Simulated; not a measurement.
**LiVS2: which magnetic order is lowest**

Aim: find out whether LiVS2 carries moments, and which collinear order costs least.

Method: PBE with U = 3.2 eV on V d; plane-wave spin-polarised DFT, collinear, PAW, self-consistent single point; PAW set soft_1.

This is a report of a sequence of runs, with most program output left out.

## 1. Starting point

It takes space group P-3m1 (No. 164, trigonal). Conventional cell: a = 3.380 Å, b = 3.380 Å, c = 6.138 Å, α = 90.00°, β = 90.00°, γ = 120.00°. Nearest to Li lie 6 S at 2.54 Å. V has 6 S at 2.43 Å nearest. Nearest to S lie 3 V at 2.43 Å and 3 Li at 2.54 Å. Farther neighbours and most contacts between anions are not listed.

## 2. Order 1, typed as ferro +

The density is converged from the given moments; the state reached depends on that start.

All moments start parallel, the simplest order.

input.yaml

```yaml
crystal:
  lattice:
    - [3.3803, 0.0, 0.0]
    - [-1.69015, 2.9274256724, 0.0]
    - [0.0, 0.0, 6.1381]
  atoms:
    - { symbol: Li, position: [0.0, 0.0, 0.5] }
    - { symbol: V, position: [0.0, 0.0, 0.0], spin: 2.0 }
    - { symbol: S, position: [0.3333333333, 0.6666666667, 0.235] }
    - { symbol: S, position: [0.6666666667, 0.3333333333, 0.765] }
magnetization:
  spin_polarized: true
kpoints:
  mp_grid: { grid: [8, 8, 4] }
hamiltonian:
  xc: pbe
  hubbard:
    sites: [{ species: V, l: d, u_eff: 3.2 }]
    projectors: ortho-atomic
  pseudopotentials: { kind: paw, paw: { folder: soft_1 } }
scf:
  occupations: { method: fermi_dirac, width: 0.05 }
checkpoint:
  write: ground.run
  compress: false
  write_wavefunctions: false
  write_every: 100000
```

Launch:

```bash
$ dft run input.yaml --threads 4 --pin off --max-ram 8192MiB --backend cpu --events-out ev --progress --plain --runs-dir out
```

It took 3 s on 4 threads of AMD EPYC 9R45, shared host; peak memory 0.71 GiB; 11 s of CPU time.

Site moment by atom:

| atom | site moment (μB) |
| --- | --- |
| Li1 | 0.00 |
| V2 | 1.76 |
| S3 | -0.04 |
| S4 | -0.04 |

The run ends ferromagnetic, with moments up to 1.76 μB.

## 3. Run 2 (antiferro q=(0,1/2,0) +−)

Wavevectors q are in fractions of the reciprocal vectors of the first cell as typed.

Opposed moments come next; the k mesh has the same density, so that energies compare.

The shells start from the occupation matrices of the lowest run so far, in the hope that the orders share one orbital state.

The cell is doubled to 8 atoms to hold this order.

input.yaml

```yaml
crystal:
  lattice:
    - [3.3803, 0.0, 0.0]
    - [-3.3803, 5.8548513448, 0.0]
    - [0.0, 0.0, 6.1381]
  atoms:
    - { symbol: Li, position: [0.0, 0.0, 0.5] }
    - { symbol: Li, position: [0.0, 0.5, 0.5] }
    - { symbol: V, position: [0.0, 0.0, 0.0], spin: 2.0 }
    - { symbol: V, position: [0.0, 0.5, 0.0], spin: -2.0 }
    - { symbol: S, position: [0.3333333333, 0.3333333334, 0.235] }
    - { symbol: S, position: [0.3333333333, 0.8333333333, 0.235] }
    - { symbol: S, position: [0.6666666667, 0.1666666666, 0.765] }
    - { symbol: S, position: [0.6666666667, 0.6666666666, 0.765] }
magnetization:
  spin_polarized: true
kpoints:
  mp_grid: { grid: [8, 4, 4] }
hamiltonian:
  xc: pbe
  hubbard:
    occupation_matrices:
      a1_more:
        matrix:
          - [0.1533, 0.0, 0.0, 0.0, 0.0]
          - [0.0, 0.6056, 0.0, 0.0, -0.2965]
          - [0.0, 0.0, 0.6056, -0.2965, 0.0]
          - [0.0, 0.0, -0.2965, 0.7352, 0.0]
          - [0.0, -0.2965, 0.0, 0.0, 0.7352]
      a1_less:
        matrix:
          - [0.0839, 0.0, 0.0, 0.0, 0.0]
          - [0.0, 0.2092, 0.0, 0.0, 0.0913]
          - [0.0, 0.0, 0.2092, 0.0913, 0.0]
          - [0.0, 0.0, 0.0913, 0.121, 0.0]
          - [0.0, 0.0913, 0.0, 0.0, 0.121]
    sites:
      - { site: 2, l: d, u_eff: 3.2, starting_ns: [{ spin: up, occupation_matrix: a1_more }, { spin: down, occupation_matrix: a1_less }] }
      - { site: 3, l: d, u_eff: 3.2, starting_ns: [{ spin: up, occupation_matrix: a1_less }, { spin: down, occupation_matrix: a1_more }] }
    projectors: ortho-atomic
  pseudopotentials: { kind: paw, paw: { folder: soft_1 } }
scf:
  occupations: { method: fermi_dirac, width: 0.05 }
  lower_state_search: "off"
checkpoint:
  write: ground.run
  compress: false
  write_wavefunctions: false
  write_every: 100000
```

Wall time 4.7 s (4 threads); peak memory 0.73 GiB.

Site moment by atom:

| atom | site moment (μB) |
| --- | --- |
| Li1 | 0.00 |
| Li2 | 0.00 |
| V3 | 1.70 |
| V4 | -1.70 |
| S5 | 0.02 |
| S6 | -0.02 |
| S7 | -0.02 |
| S8 | 0.02 |

The run ends antiferromagnetic, with moments up to 1.70 μB, 7.60 meV an atom below the first run in free energy.

## 4. Run 3 (antiferro q=(0,0,1/2) +−)

A self-consistent run from these starting moments shows which magnetic state they lead to.

To compare like with like, the orbital state of the lowest run so far is carried over.

This order needs a doubled cell of 8 atoms.

This run holds the same structure in another cell (b 6.761 → 3.380 Å, c 6.138 → 12.276 Å).

input.yaml

```yaml
crystal:
  lattice:
    - [3.3803, 0.0, 0.0]
    - [-1.69015, 2.9274256724, 0.0]
    - [0.0, 0.0, 12.2762]
  atoms:
    - { symbol: Li, position: [0.0, 0.0, 0.25] }
    - { symbol: Li, position: [0.0, 0.0, 0.75] }
    - { symbol: V, position: [0.0, 0.0, 0.0], spin: 2.0 }
    - { symbol: V, position: [0.0, 0.0, 0.5], spin: -2.0 }
    - { symbol: S, position: [0.3333333333, 0.6666666667, 0.1175] }
    - { symbol: S, position: [0.3333333333, 0.6666666667, 0.6175] }
    - { symbol: S, position: [0.6666666667, 0.3333333333, 0.3825] }
    - { symbol: S, position: [0.6666666667, 0.3333333333, 0.8825] }
magnetization:
  spin_polarized: true
kpoints:
  mp_grid: { grid: [8, 8, 2] }
hamiltonian:
  xc: pbe
  hubbard:
    occupation_matrices:
      a1_more:
        matrix:
          - [0.1799, 0.0, -0.0967, 0.1503, 0.0]
          - [0.0, 0.6215, 0.0, 0.0, -0.2994]
          - [-0.0967, 0.0, 0.5821, -0.2823, 0.0]
          - [0.1503, 0.0, -0.2823, 0.6937, 0.0]
          - [0.0, -0.2994, 0.0, 0.0, 0.7205]
      a1_less:
        matrix:
          - [0.0971, 0.0, -0.0066, -0.0073, 0.0]
          - [0.0, 0.2329, 0.0, 0.0, 0.0946]
          - [-0.0066, 0.0, 0.212, 0.0903, 0.0]
          - [-0.0073, 0.0, 0.0903, 0.1237, 0.0]
          - [0.0, 0.0946, 0.0, 0.0, 0.119]
    sites:
      - { site: 2, l: d, u_eff: 3.2, starting_ns: [{ spin: up, occupation_matrix: a1_more }, { spin: down, occupation_matrix: a1_less }] }
      - { site: 3, l: d, u_eff: 3.2, starting_ns: [{ spin: up, occupation_matrix: a1_less }, { spin: down, occupation_matrix: a1_more }] }
    projectors: ortho-atomic
  pseudopotentials: { kind: paw, paw: { folder: soft_1 } }
scf:
  occupations: { method: fermi_dirac, width: 0.05 }
  lower_state_search: "off"
checkpoint:
  write: ground.run
  compress: false
  write_wavefunctions: false
  write_every: 100000
```

Elapsed: 1.5 s, on 4 threads; peak memory 0.68 GiB.

Site moment by atom:

| atom | site moment (μB) |
| --- | --- |
| Li1 | 0.00 |
| Li2 | 0.00 |
| V3 | 1.76 |
| V4 | -1.76 |
| S5 | -0.04 |
| S6 | 0.04 |
| S7 | 0.04 |
| S8 | -0.04 |

The run ends antiferromagnetic, with moments up to 1.76 μB, 0.0719 meV an atom above the first run in free energy.

## 5. Order 4, typed as ferro +

An open shell under U can end in several orbital states, so this order is run again from the occupation matrices of the lowest run so far.

input.yaml

```yaml
crystal:
  lattice:
    - [3.3803, 0.0, 0.0]
    - [-1.69015, 2.9274256724, 0.0]
    - [0.0, 0.0, 6.1381]
  atoms:
    - { symbol: Li, position: [0.0, 0.0, 0.5] }
    - { symbol: V, position: [0.0, 0.0, 0.0], spin: 2.0 }
    - { symbol: S, position: [0.3333333333, 0.6666666667, 0.235] }
    - { symbol: S, position: [0.6666666667, 0.3333333333, 0.765] }
magnetization:
  spin_polarized: true
kpoints:
  mp_grid: { grid: [8, 8, 4] }
hamiltonian:
  xc: pbe
  hubbard:
    occupation_matrices:
      a1_more:
        matrix:
          - [0.1799, 0.0, -0.0967, 0.1503, 0.0]
          - [0.0, 0.6215, 0.0, 0.0, -0.2994]
          - [-0.0967, 0.0, 0.5821, -0.2823, 0.0]
          - [0.1503, 0.0, -0.2823, 0.6937, 0.0]
          - [0.0, -0.2994, 0.0, 0.0, 0.7205]
      a1_less:
        matrix:
          - [0.0971, 0.0, -0.0066, -0.0073, 0.0]
          - [0.0, 0.2329, 0.0, 0.0, 0.0946]
          - [-0.0066, 0.0, 0.212, 0.0903, 0.0]
          - [-0.0073, 0.0, 0.0903, 0.1237, 0.0]
          - [0.0, 0.0946, 0.0, 0.0, 0.119]
    sites:
      - { site: 1, l: d, u_eff: 3.2, starting_ns: [{ spin: up, occupation_matrix: a1_more }, { spin: down, occupation_matrix: a1_less }] }
    projectors: ortho-atomic
  pseudopotentials: { kind: paw, paw: { folder: soft_1 } }
scf:
  occupations: { method: fermi_dirac, width: 0.05 }
  lower_state_search: "off"
checkpoint:
  write: ground.run
  compress: false
  write_wavefunctions: false
  write_every: 100000
```

It took 1.4 s on 4 threads; peak memory 0.49 GiB.

The run ends ferromagnetic, with moments up to 1.76 μB.

It ends on the same state as the earlier run of this order.

## 6. Ranking

Lowest of the starts tried; no proof of the ground state. Ranking, by row:

| typed order | final state | order kept | energy over the lowest (meV an atom) | energy (meV a magnetic atom) | largest moment (μB) | net moment (μB a cell) | atoms |
| --- | --- | --- | --- | --- | --- | --- | --- |
| antiferro q=(0,1/2,0) +- | antiferromagnetic | yes | 0 | 0 | 1.699 | 0 | 8 |
| ferro + | ferromagnetic | yes | 7.599 | 30.39 | 1.76 | 2 | 4 |
| antiferro q=(0,0,1/2) +- | antiferromagnetic | yes | 7.671 | 30.68 | 1.757 | 0 | 8 |

## 7. Do the couplings give these energies?

Couplings from a run on the lowest state (constrained moments), the nearest shells, then any above a tenth of the largest J:

| pair | distance (Å) | mean J (meV) | range within the shell (meV) |
| --- | --- | --- | --- |
| V–V | 3.38 | -2.08 | 5.1 |
| V–V | 5.85 | -0.411 | 0.033 |
| V–V | 6.14 | -0.155 | 0 |
| V–V | 6.76 | -0.578 | 0.18 |
| V–V | 7.01 | 0.0555 | 0.036 |
| V–V | 8.48 | -0.0179 | 0.062 |
| V–V | 8.94 | -0.0204 | 0.047 |
| V–V | 9.13 | 0.00588 | 0.0093 |

With E = −Σ J e·e over ordered pairs, summed pair by pair out to 11.71 Å, the orders cost (meV a magnetic atom):

| typed order | self-consistent | from the couplings |
| --- | --- | --- |
| antiferro q=(0,1/2,0) +- | 0.0 | 0.0 |
| ferro + | 30.4 | 34.0 |
| antiferro q=(0,0,1/2) +- | 30.7 | 34.5 |

## 8. Results

```yaml
lowest_state_found: antiferromagnetic (typed antiferro q=(0,1/2,0) +−)
largest_site_moment_in_that_state: 1.70 μB
net_moment_a_cell_in_that_state: 0 μB
next_state: ferromagnetic, 30.4 meV a magnetic atom higher
```

In words: Of the runs that finished, the antiferromagnetic state from the start «antiferro q=(0,1/2,0) +−» lies lowest, with moments up to 1.70 μB, 30 meV a magnetic atom below the next, a ferromagnetic state. The moments on V change by no more than 4 % between the orders, so they keep their size. A coupling run on the lowest state with moments reads a negative rotation (-0.42 meV a cell at q = (0.00, 0.00, -0.50) of its cell, a point of a coarse mesh), so another order, collinear or not, may lie lower; for orders in the ranking the self-consistent energies outweigh this reading. The couplings rank the orders as the self-consistent runs do; the largest miss is 3.78 meV, on an order at 30.7 meV.

Caveats: Only 3 distinct end states were reached, which is no proof of the ground state: further patterns and wavevectors are not in the ranking. The cell is a database entry; whether it is the phase that this substance takes at low temperature was not checked, so the results belong to this structure alone. The program's own search for lower states was off in the run that this rests on.

[Logs and program files are shortened in this print: banners, set-up blocks, solver, clock and traceback lines can be left out without a mark of their own.]

[Logs are printed without paths, hosts, clocks, repeated set-up lines and the standing remarks that a program may print on its own settings, such as how far it seeks lower states.]

[Hosts, paths, dates, database ids (printed as entryN), source tags and the programs' standing remarks are cut or masked in the printed files.]

[Where a cell is said to come from a database of computed structures, the database is the Materials Project.]
